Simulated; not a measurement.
SiC (Moissanite), computed twice by G0W0.

The structure is hexagonal, space group P6_3mc (No. 186). Conventional cell: a = 3.081 Å, b = 3.081 Å, c = 15.125 Å, α = 90.00°, β = 90.00°, γ = 120.00°. Nearest to Si lie 4 C at 1.88 to 1.90 Å. Nearest to Si lie 4 C at 1.89 Å. Nearest to C lie 4 Si at 1.88 to 1.89 Å. Nearest to C lie 4 Si at 1.89 Å. Nearest to C lie 4 Si at 1.89 to 1.90 Å. Farther neighbours are not listed.

```
Si C
1.0
     3.08100    0.00000    0.00000
    -1.54050    2.66822    0.00000
     0.00000    0.00000   15.12480
Si C
6 6
Direct
  0.00000 0.00000 0.00000
  0.00000 0.00000 0.50000
  0.33333 0.66667 0.16640
  0.66667 0.33333 0.66640
  0.66667 0.33333 0.33290
  0.33333 0.66667 0.83290
  0.33333 0.66667 0.04120
  0.66667 0.33333 0.54120
  0.66667 0.33333 0.20800
  0.33333 0.66667 0.70800
  0.00000 0.00000 0.37460
  0.00000 0.00000 0.87460
```

The cell and positions come from the Crystallography Open Database and are kept as given unless a step says otherwise.

The first (start PBE, 6×6×2 mesh, 325 empty bands, screening to 110 eV, hard PAW files; 1 × NVIDIA H100 80GB HBM3 (shared by 3 runs) with 4 threads of AMD EPYC 7R13 (Zen 3), shared host) gave, on its mesh: starting gap 2.01 eV, G0W0 gap 2.76 eV, RPA ε∞ (mean) 6.98, 21 s.

The second changes mesh from 6×6×2 to 9×9×2. What does it give?

It gave: starting gap 2.10 eV, G0W0 gap 2.86 eV, RPA ε∞ (mean) 6.73, 67 s. The G0W0 gap moves by +0.09 eV, +0.09 eV from the start and +0.01 eV from the correction. Σc changes by −0.04 eV at the valence top and −0.01 eV at the conduction bottom, and Σx − Vxc between them by −0.02 eV.

Limits: not at the basis limit.

[Paths, hosts, dates, memory and timing lines, banners, echoed tables and standing remarks are left out of the program output.]

[Logs are printed without paths, hosts, clocks, repeated set-up lines and the standing remarks that a program may print on its own settings, such as how far it seeks lower states.]

[Runs of the session that timed out or met a known fault of the program may be left out.]

[Cells called generated may have been cut or substituted from an entry of the Crystallography Open Database or the Materials Project.]

[Hosts, paths, dates, database ids (printed as entryN), source tags and the programs' standing remarks are cut or masked in the printed files.]
